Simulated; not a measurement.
# Magnetic state of CaNi5H from several starts

Aim: find out whether CaNi5H carries moments, and which collinear order costs least.

Program: an electronic-structure code. Level of theory: PBEsol; plane-wave spin-polarised DFT, collinear, default PAW files, self-consistent single point. Results are calculated unless marked as measured.

Most raw output is cut from this account.

**1. The starting structure**

It takes space group Cm (No. 8, monoclinic). Conventional cell: a = 8.571 Å, b = 5.041 Å, c = 3.975 Å, α = 90.00°, β = 91.08°, γ = 90.00°. Ca has 1 H at 2.22 Å nearest. Nearest to Ni lie 1 H at 1.64 Å and 2 Ni at 2.39 to 2.44 Å. Ni has 6 Ni at 2.41 to 2.49 Å nearest. Ni has 8 Ni at 2.39 to 2.50 Å nearest. Nearest to Ni lie 1 H at 1.61 Å and 7 Ni at 2.42 to 2.50 Å. Nearest to H lie 3 Ni at 1.61 to 1.64 Å and 1 Ca at 2.22 Å. Farther neighbours are not listed.

As a file:

```cif
data_structure
_symmetry_space_group_name_H-M 'Cm'
_symmetry_Int_Tables_number 8
_cell_length_a 8.5715
_cell_length_b 5.0412
_cell_length_c 3.9747
_cell_angle_alpha 90.000
_cell_angle_beta 91.076
_cell_angle_gamma 90.000
_cell_volume 171.72
loop_
_atom_site_label
_atom_site_type_symbol
_atom_site_symmetry_multiplicity
_atom_site_Wyckoff_symbol
_atom_site_fract_x
_atom_site_fract_y
_atom_site_fract_z
_atom_site_occupancy
Ca1 Ca 2 a 0.99605 0.00000 0.02019 1
Ni1 Ni 2 a 0.34019 0.00000 0.98845 1
Ni2 Ni 2 a 0.66192 0.00000 0.99024 1
Ni3 Ni 2 a 0.50029 0.00000 0.48749 1
Ni4 Ni 4 b 0.75142 0.75960 0.48279 1
H1 H 2 a 0.20289 0.00000 0.69415 1
```

**2. Order 1, typed as ferro +++++**

The density is converged from the given moments; the state reached depends on that start.

All moments start parallel, the simplest order.

input.yaml

```yaml
crystal:
  lattice:
    - [4.285747, -2.520584, 0.0]
    - [4.285747, 2.520584, 0.0]
    - [-0.074637, 0.0, 3.973997]
  atoms:
    - { symbol: Ca, position: [0.996049, 0.996049, 0.020191] }
    - { symbol: Ni, position: [0.34019, 0.34019, 0.988446], spin: 1.0 }
    - { symbol: Ni, position: [0.661921, 0.661921, 0.990241], spin: 1.0 }
    - { symbol: Ni, position: [0.500292, 0.500292, 0.487486], spin: 1.0 }
    - { symbol: Ni, position: [0.991821, 0.511015, 0.482793], spin: 1.0 }
    - { symbol: Ni, position: [0.511015, 0.991821, 0.482793], spin: 1.0 }
    - { symbol: H, position: [0.202886, 0.202886, 0.694145] }
magnetization:
  spin_polarized: true
kpoints:
  mp_grid: { grid: [10, 10, 10] }
hamiltonian:
  xc: pbesol
scf:
  occupations: { method: fermi_dirac, width: 0.1 }
  lower_state_search: "off"
checkpoint:
  write: ground.run
  compress: false
  write_wavefunctions: false
  write_every: 100000
output:
  write_density: true
  write_potential: true
  elf: true
  volumetric_format: npy
```

Launch:

```console
dft run input.yaml --threads 4 --pin off --max-ram 8192MiB --backend cpu --events-out ev --progress --plain --runs-dir out
```

The job ended after 4.7 min (4 threads of Arm Neoverse V1, shared host; peak memory 2 GiB; 19 min of CPU time).

Site moment by atom:

| atom | site moment (μB) |
| --- | --- |
| Ca1 | -0.010 |
| Ni2 | 0.197 |
| Ni3 | 0.333 |
| Ni4 | 0.352 |
| Ni5 | 0.241 |
| Ni6 | 0.241 |
| H7 | -0.003 |

The run ends ferromagnetic, with moments up to 0.352 μB.

Spin density in the ac plane of the conventional cell at fractional y = 0.000, with atoms of Ca and Ni and H within 0.2 Å of it.

Ten even steps from '0' (0.0 e/Å³) to '9' (1.1 e/Å³), each cell a mean:
```
000000024100000461000000
000000000000000000000000
000000000000000000000000
000000000000000000000000
000000000003410000000000
000000000006920000000000
000000000002310000000000
000000000000000000000000
000000000000000000000000
000000001000000110000000
000000025100000571000000
```
Columns run along a (8.6 Å), rows up along c (4.0 Å), edges of the conventional cell, whose origin can differ from the input's. Atoms in or near the plane, at fractional coordinates: Ca at (0.00, 0.02), Ni at (0.34, 0.99), Ni at (0.66, 0.99), Ni at (0.50, 0.49), H at (0.20, 0.69).

Valence density in the ac plane of the conventional cell at fractional y = 0.000, with atoms of Ca and Ni and H within 0.2 Å of it. It is the smooth field of the valence electrons, not physical close to the nuclei.

Ten steps, logarithmic in the rise over the least value, from '0' (0 e/Å³) to '9' (46 e/Å³), each cell a mean:
```
541001379730015896100135
320011245310012453100013
000022111111111111000000
000122110113421100000000
000011100137852101000000
000001000149972101100000
000000000136751101100000
000000000112321111000000
320000112111111221000012
541000256420013564100135
542001489731015996200145
```
Columns run along a (8.6 Å), rows up along c (4.0 Å), edges of the conventional cell, whose origin can differ from the input's. Atoms in or near the plane, at fractional coordinates: Ca at (0.00, 0.02), Ni at (0.34, 0.99), Ni at (0.66, 0.99), Ni at (0.50, 0.49), H at (0.20, 0.69).

ELF in the ac plane of the conventional cell at fractional y = 0.000, with atoms of Ca and Ni and H within 0.2 Å of it. It is the smooth field of the valence electrons, not physical close to the nuclei.

Ten even steps from '_' (0.04) to '@' (0.95), each cell a mean:
```
%%%%==__::::::==++--::..::..::==++--....__--%%%%
##++..::**++::::::::..::::....::::....::....++##
::....**@@@@++::....::....::::......::::..____::
____::##@@@@**--::::..::::..::::::------::..____
____::++####==::::..::====--..::--::::::::::..__
____..------::::::..::++**--::::--::::::--::..__
______..::::::::::..::--==::..::----------::____
::..__..::::::::::::..::::..::::::------::..__..
##++..__::::........::::::::........::--....==##
%%%%==__......::--::..::::..::----::..::__::##%%
%%%%++......::==**==::..::..--++++--....__==%%%%
```
Columns run along a (8.6 Å), rows up along c (4.0 Å), edges of the conventional cell, whose origin can differ from the input's. Atoms in or near the plane, at fractional coordinates: Ca at (0.00, 0.02), Ni at (0.34, 0.99), Ni at (0.66, 0.99), Ni at (0.50, 0.49), H at (0.20, 0.69).

**3. Start 2: ferri ++−−−**

Now an order with opposed moments, at the same cutoff and smearing.

input.yaml, the sections that differ from step 2:

```yaml
crystal:
  lattice:
    - [4.285747, -2.520584, 0.0]
    - [4.285747, 2.520584, 0.0]
    - [-0.074637, 0.0, 3.973997]
  atoms:
    - { symbol: Ca, position: [0.996049, 0.996049, 0.020191] }
    - { symbol: Ni, position: [0.34019, 0.34019, 0.988446], spin: 1.0 }
    - { symbol: Ni, position: [0.661921, 0.661921, 0.990241], spin: 1.0 }
    - { symbol: Ni, position: [0.500292, 0.500292, 0.487486], spin: -1.0 }
    - { symbol: Ni, position: [0.991821, 0.511015, 0.482793], spin: -1.0 }
    - { symbol: Ni, position: [0.511015, 0.991821, 0.482793], spin: -1.0 }
    - { symbol: H, position: [0.202886, 0.202886, 0.694145] }
# magnetization, kpoints, hamiltonian, scf, checkpoint: as in step 2
# output: removed
```

Wall time 4.1 min (4 threads); peak memory 2 GiB.

Site moment by atom:

| atom | site moment (μB) |
| --- | --- |
| Ca1 | 0.010 |
| Ni2 | -0.197 |
| Ni3 | -0.333 |
| Ni4 | -0.352 |
| Ni5 | -0.241 |
| Ni6 | -0.241 |
| H7 | 0.003 |

The run ends ferromagnetic, with moments up to 0.352 μB; some typed moments turned over.

**4. Order 3, typed as antiferro q=(0,0,1/2) +−+−+−+−+−**

Wavevectors q are in fractions of the reciprocal vectors of the first cell as typed.

The cell is doubled to 14 atoms to hold this order.

input.yaml

```yaml
crystal:
  lattice:
    - [4.285747, -2.520584, 0.0]
    - [4.285747, 2.520584, 0.0]
    - [-0.149274, 0.0, 7.947994]
  atoms:
    - { symbol: Ca, position: [0.996049, 0.996049, 0.0100955] }
    - { symbol: Ca, position: [0.996049, 0.996049, 0.5100955] }
    - { symbol: Ni, position: [0.34019, 0.34019, 0.494223], spin: 1.0 }
    - { symbol: Ni, position: [0.34019, 0.34019, 0.994223], spin: -1.0 }
    - { symbol: Ni, position: [0.661921, 0.661921, 0.4951205], spin: 1.0 }
    - { symbol: Ni, position: [0.661921, 0.661921, 0.9951205], spin: -1.0 }
    - { symbol: Ni, position: [0.500292, 0.500292, 0.243743], spin: 1.0 }
    - { symbol: Ni, position: [0.500292, 0.500292, 0.743743], spin: -1.0 }
    - { symbol: Ni, position: [0.991821, 0.511015, 0.2413965], spin: 1.0 }
    - { symbol: Ni, position: [0.991821, 0.511015, 0.7413965], spin: -1.0 }
    - { symbol: Ni, position: [0.511015, 0.991821, 0.2413965], spin: 1.0 }
    - { symbol: Ni, position: [0.511015, 0.991821, 0.7413965], spin: -1.0 }
    - { symbol: H, position: [0.202886, 0.202886, 0.3470725] }
    - { symbol: H, position: [0.202886, 0.202886, 0.8470725] }
magnetization:
  spin_polarized: true
kpoints:
  mp_grid: { grid: [10, 10, 5] }
hamiltonian:
  xc: pbesol
scf:
  occupations: { method: fermi_dirac, width: 0.1 }
  lower_state_search: "off"
checkpoint:
  write: ground.run
  compress: false
  write_wavefunctions: false
  write_every: 100000
```

The job ended after 5.7 min (4 threads; peak memory 3.2 GiB; 22 min of CPU time).

The site moment vanishes on all atoms.

The run ends non-magnetic by the rule used here (no moment over 0.15 μB; the largest is 0.000), 0.847 meV an atom above the first run in free energy.

**5. Start 4: antiferro q=(0,1/2,0) +−+−+−−+−+**

This order needs a doubled cell of 14 atoms.

This run holds the same structure in another cell (b 4.972 → 9.944 Å, c 7.949 → 3.975 Å).

input.yaml

```yaml
crystal:
  lattice:
    - [4.285747, -2.520584, 0.0]
    - [8.571494, 5.041168, 0.0]
    - [-0.074637, 0.0, 3.973997]
  atoms:
    - { symbol: Ca, position: [0.996049, 0.4980245, 0.020191] }
    - { symbol: Ca, position: [0.996049, 0.9980245, 0.020191] }
    - { symbol: Ni, position: [0.34019, 0.170095, 0.988446], spin: 1.0 }
    - { symbol: Ni, position: [0.34019, 0.670095, 0.988446], spin: -1.0 }
    - { symbol: Ni, position: [0.661921, 0.3309605, 0.990241], spin: 1.0 }
    - { symbol: Ni, position: [0.661921, 0.8309605, 0.990241], spin: -1.0 }
    - { symbol: Ni, position: [0.500292, 0.250146, 0.487486], spin: 1.0 }
    - { symbol: Ni, position: [0.500292, 0.750146, 0.487486], spin: -1.0 }
    - { symbol: Ni, position: [0.991821, 0.2555075, 0.482793], spin: -1.0 }
    - { symbol: Ni, position: [0.991821, 0.7555075, 0.482793], spin: 1.0 }
    - { symbol: Ni, position: [0.511015, 0.4959105, 0.482793], spin: -1.0 }
    - { symbol: Ni, position: [0.511015, 0.9959105, 0.482793], spin: 1.0 }
    - { symbol: H, position: [0.202886, 0.101443, 0.694145] }
    - { symbol: H, position: [0.202886, 0.601443, 0.694145] }
magnetization:
  spin_polarized: true
kpoints:
  mp_grid: { grid: [10, 5, 10] }
hamiltonian:
  xc: pbesol
scf:
  occupations: { method: fermi_dirac, width: 0.1 }
  lower_state_search: "off"
checkpoint:
  write: ground.run
  compress: false
  write_wavefunctions: false
  write_every: 100000
```

It took 6.5 min on 4 threads; peak memory 5.1 GiB.

Residual by cycle:

cycle, log10 residual and a bar from the least value:
```
        1        0.9 ##############################
        3        0.7 ############################
        5        0.1 #######################
        8       -0.6 #################
       10       -1.3 ###########
       12        0.6 ###########################
       14       -1.7 #######
       16       -2.1 ####
       18       -1.5 #########
       21       -1.5 #########
       23       -2.6 
       25       -1.5 #########
```

The run was cut off at its time limit.

After 25 cycles the residual stands at 0.031.

**6. Run 5 (antiferro q=(1/2,1/2,1/2) +−+−+−−+−+)**

This order needs a doubled cell of 14 atoms.

This run holds the same structure in another cell (a 4.972 → 9.944 Å, b 4.972 → 8.571 Å, c 7.949 → 6.315 Å, α 90.9 → 48.2°, β 90.9 → 39.0°, γ 60.9 → 30.5°).

input.yaml

```yaml
crystal:
  lattice:
    - [8.571494, -5.041168, 0.0]
    - [8.571494, 0.0, 0.0]
    - [4.21111, -2.520584, 3.973997]
  atoms:
    - { symbol: Ca, position: [0.9899045, 0.996049, 0.020191] }
    - { symbol: Ca, position: [0.4899045, 0.996049, 0.020191] }
    - { symbol: Ni, position: [0.505777, 0.34019, 0.988446], spin: 1.0 }
    - { symbol: Ni, position: [0.005777, 0.34019, 0.988446], spin: -1.0 }
    - { symbol: Ni, position: [0.5048795, 0.661921, 0.990241], spin: 1.0 }
    - { symbol: Ni, position: [0.0048795, 0.661921, 0.990241], spin: -1.0 }
    - { symbol: Ni, position: [0.756257, 0.500292, 0.487486], spin: 1.0 }
    - { symbol: Ni, position: [0.256257, 0.500292, 0.487486], spin: -1.0 }
    - { symbol: Ni, position: [0.9990065, 0.511015, 0.482793], spin: -1.0 }
    - { symbol: Ni, position: [0.4990065, 0.511015, 0.482793], spin: 1.0 }
    - { symbol: Ni, position: [0.5182005, 0.991821, 0.482793], spin: -1.0 }
    - { symbol: Ni, position: [0.0182005, 0.991821, 0.482793], spin: 1.0 }
    - { symbol: H, position: [0.6529275, 0.202886, 0.694145] }
    - { symbol: H, position: [0.1529275, 0.202886, 0.694145] }
magnetization:
  spin_polarized: true
kpoints:
  mp_grid: { grid: [5, 10, 10] }
hamiltonian:
  xc: pbesol
scf:
  occupations: { method: fermi_dirac, width: 0.1 }
  lower_state_search: "off"
checkpoint:
  write: ground.run
  compress: false
  write_wavefunctions: false
  write_every: 100000
```

The job ended after 5 min (4 threads; peak memory 3.3 GiB).

The run ends non-magnetic by the rule used here (no moment over 0.15 μB; the largest is 0.000), 0.846 meV an atom above the first run in free energy.

**7. Ranking**

Lowest of the starts tried; no proof of the ground state; «order kept» is no where a typed moment turned over or fell under 0.15 μB. Ranking, by row:

| typed order | final state | order kept | energy over the lowest (meV an atom) | energy (meV a magnetic atom) | largest moment (μB) | net moment (μB a cell) | atoms |
| --- | --- | --- | --- | --- | --- | --- | --- |
| ferri ++--- | ferromagnetic | no | 0 | 0 | 0.352 | -1.29 | 7 |
| ferro +++++ | ferromagnetic | yes | 0 | 0 | 0.352 | 1.29 | 7 |
| antiferro q=(1/2,1/2,1/2) +-+-+--+-+ | non-magnetic | no | 0.846 | 1.185 | 0 | 0 | 14 |
| antiferro q=(0,0,1/2) +-+-+-+-+- | non-magnetic | no | 0.847 | 1.185 | 0 | 0 | 14 |

**8. Outcome**

```json
{"lowest state found": "ferromagnetic (typed ferri ++−−−)", "largest site moment in that state": "0.352 μB", "net moment a cell in that state": "-1.29 μB", "next state": "non-magnetic, 1.18 meV a magnetic atom higher"}
```

What this shows: Of the runs that finished, the ferromagnetic state from the start «ferri ++−−−» lies lowest, with moments up to 0.352 μB, 1.2 meV a magnetic atom below the next, a non-magnetic state. That difference is the free energy gained by forming the moments at this smearing; at zero width it is larger. 3 of 4 starts lost or turned typed moments, so their energies belong to the state reached, not the one typed. Not in the ranking, since the run did not finish: «antiferro q=(0,1/2,0) +−+−+−−+−+». These are free energies at a smearing of 0.1 eV; extrapolated to zero width the step to the next state is 4.07 meV a magnetic atom.

**Limits.** Only free energies at a smearing of 0.1 eV are compared; with states at the Fermi level the differences shift at zero width. Only 2 distinct end states were reached, which is no proof of the ground state: further patterns and wavevectors are not in the ranking. The cell is a computed entry of a database, at its computed volume; whether it is the phase that this substance takes at low temperature was not checked, so the results belong to this structure alone. The program's own search for lower states was off in the run that this rests on.

[Logs and program files are shortened in this print: banners, set-up blocks, solver, clock and traceback lines can be left out without a mark of their own.]

[Logs are printed without paths, hosts, clocks, repeated set-up lines and the standing remarks that a program may print on its own settings, such as how far it seeks lower states.]

[Hosts, paths, dates, database ids (printed as entryN), source tags and the programs' standing remarks are cut or masked in the printed files.]

[Where a cell is said to come from a database of computed structures, the database is the Materials Project.]
